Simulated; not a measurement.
# BP (F-43m): V_B-Se_P, q = 0, part 2 of 2

One charge state (0) of a complex in BP (F-43m), run in a cell of 54 host atoms with 1 site emptied and Se put on another atom's site.

Plane-wave PAW DFT, r2SCAN; relaxation and single points of a defect supercell.

So far: The structure; Relaxing the atoms, r2SCAN; Geometry.

## Step 4: Levels and charges at this geometry

Level of this step: plane-wave PAW DFT, r2SCAN; single point of a neutral defect supercell on the structure relaxed with r2SCAN; PAW set soft_1.

This run also reports how far each state near the gap is spread.

File q0.point/input.yaml:

```yaml
crystal:
  checkpoint: "../q0.relax_smeared.run"
  host: checkpoint
basis:
  ecutwfc: 500
  xc_grid: 2
hamiltonian:
  xc: r2scan
  pseudopotentials: { kind: paw, paw: { folder: soft_1 } }
kpoints:
  mp_grid: { grid: [2, 2, 2], shift: [0.5, 0.5, 0.5] }
scf:
  occupations: { method: fermi_dirac, width: 0.01 }
  max_iter: 80
output:
  forces: true
  eigenvalues: true
  charged_corrections:
    epsilon: 9.31
    static_epsilon: 9.42
    defect_position: [0.625, 0.291667, 0.625]
  eigenstates: { localisation: true }
  populations: true
  band_densities: [{ bands: [v1, v1] }, { bands: [c1, c1] }]
  write_density: true
  write_potential: true
  volumetric_format: npy
  elf: true
checkpoint:
  read: "../q0.relax_smeared.run"
  write: "../q0.point.run"
  compress: false
  write_wavefunctions: false
  write_every: 100000
```

Launch:

```console
$ dft run input.yaml --threads 4 --pin off --max-ram 7536MiB --backend cpu --events-out ev --progress --plain --runs-dir out
```

Numbers of over 12 decimals in the logs are rounded to 6 here.

The log of the run:

```text
[...]
crystal.checkpoint: the structure is that of <dir>, a `relax` run, at its step 6: its result, under r2scan at a charge of 0 e; 53 atoms read, 0 with a starting moment; crystal.structure_sha256 for this input is
[...]
Crystal: 53 atoms, lattice volume = 630.129 Å³
Basis set: ecut = 500 eV, 16049 PW (Γ), exchange–correlation on 144×144×144 points (8 copies of the dense FFT grid, shifted against one another)
Bands: 165, of which v1, the nominal top of the filled ones, is band 112 counted from 1 (111 counted from 0)
Symmetry: 1 space group operations
[...]
k-points: 4 of 8 (time reversal used)
[...]
Stability of the state it starts from, as read at its close in the unpolarized treatment: not read negative (Ritz values of 1 − χ₀K, real part plus size of imaginary part, from 0.99 to 4.4, by its mixing steps under no symmetry)
[...]
SCF iter   1: F=—  HF=-29309.002692 eV  |F-HF|=—  |Δ(HF+E_count)|=         —  Δρ=1.07e-6  dr2=1.58e-8  dr2_τ=8.89e-10  ethr=2.23e-11  ⟨swp⟩=3.2  Hψ=1563  notcnv=0
[...]
SCF iter   2: F=-29309.002692 eV  HF=-29309.002692 eV  |F-HF|=5.78e-10  |Δ(HF+E_count)|=  2.07e-10  Δρ=5.64e-7  dr2=3.06e-9  dr2_τ=1.31e-10  ethr=7.07e-12  ⟨swp⟩=9.8  Hψ=3331  notcnv=0
SCF 1 converged in 2 iterations: F = -29309.002692 eV  dr2 = 3.06e-9
[...]
SCF converged after 2 iterations
Free energy (F): -29309.002692 eV
[...]
Internal energy: -29308.995988 eV  (E = F + TS)
E sigma→0 (E₀):  -29308.999340 eV
Entropy (-TS):   -0.006704 eV (-0.126 meV/atom)
Fermi energy:    9.784949 eV
[...]
--- Forces (eV/Å), atoms counted from 1 ---
  atom   1  B      0.00019777     0.00054510    -0.00100583
  atom   2  P     -0.00290826    -0.01153065     0.00157972
  [... 2 atoms left out ...]
  atom   5  B      0.00040014     0.00065745     0.00688024
  [... 16 atoms left out ...]
  atom  22  Se     0.00608593     0.00338034     0.00702170
  [... 1 atom left out ...]
  atom  24  P      0.01275241    -0.01716178     0.00598075
  atom  25  B      0.00159808     0.01119965    -0.00276457
  [... 2 atoms left out ...]
  atom  28  P      0.01054857     0.00388466    -0.01558013
  atom  29  B     -0.00169187     0.00350983     0.00320247
  [... 5 atoms left out ...]
  atom  35  B      0.00171855    -0.00223861     0.00820491
  [... 4 atoms left out ...]
  atom  40  P     -0.01022084    -0.00515151    -0.00367602
  atom  41  B     -0.00059021    -0.00169110     0.00225254
  [... 3 atoms left out ...]
  atom  45  B     -0.00044448     0.00321287    -0.00103076
  [... 8 atoms left out ...]
  max |Σ_I F_I| component: 2.98e-3 eV/Å
--- Band table (eV) ---
[...]
[... further k-points left out ...]
--- Löwdin populations: 53 sites ---
  site symbol       q [e]
     0      B      3.6340
     1      P      4.2980
  [... 2 atoms left out ...]
     4      B      3.6207
  [... 16 atoms left out ...]
    21     Se     15.5411
  [... 1 atom left out ...]
    23      P      4.5664
    24      B      3.6172
  [... 2 atoms left out ...]
    27      P      4.5667
    28      B      3.5707
  [... 5 atoms left out ...]
    34      B      3.6173
  [... 4 atoms left out ...]
    39      P      4.5329
    40      B      3.5732
  [... 3 atoms left out ...]
    44      B      3.5731
  [... 8 atoms left out ...]
  spilling = 0.007943 (of n_electrons = 224.000000)
--- Band densities, each state counted as filled ---
  window                                       electrons  max residual (eV)  cut levels
  bands: [v1, v1]                               2.000000             3.5e-5           0
  bands: [c1, c1]                               2.000000             3.8e-5           0
```

Elapsed: 30 s, on 4 threads of Arm Neoverse V1, shared host; peak memory 2.6 GiB; 1.9 min of CPU time.

From eigenstates.tsv, first k-point; energies on the run's zero. The participation number counts the atoms that a state is spread over, of 53; bands count from 0.

```tsv
spin	band	energy (eV)	occupation	participation	largest share on	share
both	105	7.840	2.00	38.8	Se22	0.06
both	106	7.845	2.00	44.5	B13	0.03
both	107	7.848	2.00	44.5	P30	0.03
both	108	8.532	2.00	19.0	Se22	0.16
both	109	8.576	2.00	42.6	P28	0.04
both	110	8.584	2.00	44.4	P24	0.04
both	111	9.980	0.00	9.3	P28	0.22
both	112	9.996	0.00	9.6	P40	0.27
both	113	11.053	0.00	49.8	P14	0.03
both	114	11.101	0.00	51.9	P12	0.03
both	115	11.108	0.00	51.5	P40	0.03
```

Valence electrons by atom (Löwdin), nearest atoms first, with the excess over far atoms of the same element, which can also hold differences between inequivalent host sites (the log counts sites from 0):

```tsv
atom	distance from the centre (Å)	electrons	excess
Se22	0.88	15.541	-
P40	2.49	4.533	0.240
P24	2.49	4.566	0.274
P28	2.49	4.567	0.274
B41	2.53	3.573	-0.061
B29	2.53	3.571	-0.064
B45	2.53	3.573	-0.062
B25	3.32	3.617	-0.017
```

Electrostatic potential energy in the ac plane at fractional y = 0.292, through the centre, with atoms of P and B and Se within 0.45 Å of it. With pseudopotentials it is smooth inside the atoms' cores, unlike the true potential.

Ten even steps from '_' (-38 eV) to '@' (12 eV), each cell a mean:
```
==--**##++::--**##==--**##++::--****==--**##++::--**##
%%##%%%%==____..**%%##%%%%++____..++%%##%%%%==____..++
##@@@@@@##::____--##@@@@@@##::____--##@@@@@@##::____--
##@@@@@@@@**--..--##@@@@@@@@##--::--##@@@@@@@@**--..--
%%@@@@@@@@@@%%####%%@@@@@@@@@@%%####%%@@@@@@@@@@%%####
##@@@@@@@@@@@@######@@@@@@@@@@@@@@@@@@@@@@@@@@@@@@%%##
--**%%@@@@@@%%**----**%%@@@@@@@@@@@@@@@@@@@@@@@@@@##--
..::**%%%%##%%##--..--##%%##**##@@@@@@@@@@@@########==
==--**##++::--****==--####++******%%@@@@@@%%++::--++**
%%##%%%%==____::**####%%%%**##@@%%**%%@@@@%%==____..++
##@@@@@@##..____--##@@@@@@##**%%@@**##@@@@@@##::____::
##@@@@@@@@**--..--##@@@@@@@@##****++**%%@@@@@@##--::--
%%@@@@@@@@@@%%**##%%@@@@@@@@@@%%##**##@@@@@@@@@@%%####
##@@@@@@@@@@@@%%####@@@@@@@@@@@@%%####%%@@@@@@@@@@%%**
--**%%@@@@@@@@##----**%%@@@@@@@@##==--**%%@@@@@@@@##--
..::##%%%%##%%##==..::##%%%%##%%##--..::##%%####%%##==
====**##++::--****==--**##++----****==--**##++::--**##
%%##%%%%==____..++####%%%%==____..**######%%==____..++
##@@@@@@##::____--##@@@@@@**::____--##@@@@@@##::____--
##@@@@@@@@**--..--##@@@@@@@@**--..--##@@@@@@@@**--..--
%%@@@@@@@@@@%%####%%@@@@@@@@@@%%**##%%@@@@@@@@@@%%####
##@@@@@@@@@@@@%%####@@@@@@@@@@@@%%####@@@@@@@@@@@@%%##
--**%%@@@@@@@@##==--**@@@@@@@@@@##----**%%@@@@@@@@##--
..::**%%%%##%%##==..::**%%%%##%%##==..::**%%%%##%%##==
```
Columns run along a (9.6 Å; values clipped at the 3rd and 97th percentile), rows up along c (9.6 Å). Atoms in or near the plane, at fractional coordinates: P at (0.25, 0.25), P at (0.25, 0.58), P at (0.25, 0.92), B at (0.00, 0.00), B at (0.00, 0.34), B at (0.00, 0.67), P at (0.58, 0.25), Se at (0.59, 0.59), P at (0.59, 0.92), B at (0.34, 0.00), B at (0.33, 0.33), B at (0.33, 0.67), P at (0.92, 0.25), P at (0.92, 0.59) and more.

Valence density in the ac plane at fractional y = 0.292, through the centre, with atoms of P and B and Se within 0.45 Å of it. It is the smooth field of the valence electrons, not physical close to the nuclei.

Ten steps, logarithmic in the rise over the least value, from '0' (0 e/Å³) to '9' (16 e/Å³), each cell a mean:
```
333333333333333333333333333
322333233322333233322333233
221233223221233223321233223
210012333210012333210012333
210001333210001222210001233
321001233321000011100001233
332111233322111100000111223
333322333333333321001122333
333333333333346642101233333
323333233322347984210233233
221233223211235996310123223
210012333210013465310012333
210001333210001233310001233
321001233321000133321001233
332111223332111223322111223
333322233333322233333322233
333333333333333333333333333
322333233322333233333333233
211233223221233223321233223
210012333210012333210012333
210001233210001233310001233
321000233321001233321001233
332111223332111233332111223
333322233333322333333322233
```
Columns run along a (9.6 Å), rows up along c (9.6 Å). Atoms in or near the plane, at fractional coordinates: P at (0.25, 0.25), P at (0.25, 0.58), P at (0.25, 0.92), B at (0.00, 0.00), B at (0.00, 0.34), B at (0.00, 0.67), P at (0.58, 0.25), Se at (0.59, 0.59), P at (0.59, 0.92), B at (0.34, 0.00), B at (0.33, 0.33), B at (0.33, 0.67), P at (0.92, 0.25), P at (0.92, 0.59) and more.

ELF in the ac plane at fractional y = 0.292, through the centre, with atoms of P and B and Se within 0.45 Å of it. It is the smooth field of the valence electrons, not physical close to the nuclei.

Values, 13 rows by 16 columns, each cell a mean:
```
0.64 0.77 0.91 0.51 0.81 0.77 0.61 0.90 0.61 0.62 0.86 0.58 0.87 0.81 0.50 0.90
0.68 0.40 0.63 0.47 0.46 0.74 0.46 0.58 0.73 0.43 0.76 0.62 0.44 0.66 0.37 0.59
0.72 0.19 0.13 0.59 0.91 0.82 0.32 0.10 0.40 0.75 0.85 0.58 0.12 0.23 0.73 0.92
0.49 0.54 0.38 0.52 0.66 0.51 0.50 0.42 0.49 0.37 0.27 0.27 0.41 0.47 0.60 0.61
0.45 0.78 0.87 0.65 0.89 0.57 0.58 0.82 0.72 0.79 0.62 0.19 0.71 0.81 0.72 0.86
0.75 0.58 0.79 0.35 0.45 0.79 0.54 0.66 0.60 0.40 0.78 0.51 0.42 0.78 0.26 0.57
0.65 0.23 0.24 0.65 0.84 0.76 0.31 0.16 0.50 0.73 0.78 0.57 0.13 0.46 0.80 0.82
0.68 0.43 0.20 0.43 0.73 0.72 0.50 0.23 0.29 0.62 0.69 0.53 0.25 0.23 0.56 0.72
0.31 0.77 0.76 0.70 0.80 0.37 0.58 0.82 0.67 0.82 0.54 0.40 0.83 0.71 0.78 0.72
0.74 0.68 0.87 0.37 0.63 0.83 0.64 0.87 0.58 0.44 0.86 0.65 0.81 0.80 0.29 0.79
0.64 0.25 0.45 0.64 0.63 0.70 0.35 0.33 0.59 0.59 0.72 0.51 0.27 0.54 0.59 0.69
0.75 0.26 0.11 0.46 0.83 0.83 0.44 0.14 0.32 0.76 0.87 0.59 0.16 0.17 0.63 0.88
0.30 0.67 0.61 0.62 0.69 0.35 0.58 0.67 0.58 0.74 0.45 0.41 0.70 0.57 0.70 0.60
```
Columns run along a (9.6 Å), rows up along c (9.6 Å). Atoms in or near the plane, at fractional coordinates: P at (0.25, 0.25), P at (0.25, 0.58), P at (0.25, 0.92), B at (0.00, 0.00), B at (0.00, 0.34), B at (0.00, 0.67), P at (0.58, 0.25), Se at (0.59, 0.59), P at (0.59, 0.92), B at (0.34, 0.00), B at (0.33, 0.33), B at (0.33, 0.67), P at (0.92, 0.25), P at (0.92, 0.59) and more.

## Step 5: Results

```yaml
charge: 0
total_moment: none, the run has no spin polarisation
energy_gained_in_the_first_finished_relaxation_of_this_state_as_set_up: 1.71 eV, from the randomly displaced start
largest_displacement_from_the_ideal_sites: 0.10 Å
atoms_nearest_to_the_centre: Se 0.88, P 2.49, P 2.49, P 2.49, B 2.53, B 2.53, B 2.53 Å
states_at_the_filling_edge: filled in part
```

At charge 0 the cell relaxes by 1.71 eV from its start (a figure that depends in part on that start) in its first finished relaxation; after the last one (r2SCAN) atoms stand up to 0.10 Å from the ideal sites. place-levels (r2SCAN) holds charge 0 at 0 μB (lowest) and 2 μB (0.32 eV over the lowest), and puts (+1/0) at -0.09 eV and (0/−1) at 0.91 eV above the valence top, with a gap of 1.41 eV. The energy fell by 1.710 eV from the randomly displaced start; against the sites as typed, Se22 ends farthest off, by 0.10 Å, once the mean shift is taken out. Under r2SCAN at a 2×2×2 shifted mesh, some levels at the filling edge are filled in part, under a smearing of 0.01 eV. Fixed occupations did not converge here, and a width of 0.01 eV did. Limits: r2SCAN makes the gap too small and tends to spread out bound carriers.

[Logs are printed without paths, hosts, clocks, repeated set-up lines and the standing remarks that a program may print on its own settings, such as how far it seeks lower states.]

[Hosts, paths, dates, database ids (printed as entryN), source tags and the programs' standing remarks are cut or masked in the printed files.]

[A defect's name tells the site on which it was built; relaxed atoms can leave that site.]

[For some hosts the program warned that the k-mesh of the response run may be too coarse for force constants and the static dielectric constant; such warnings are not shown here.]
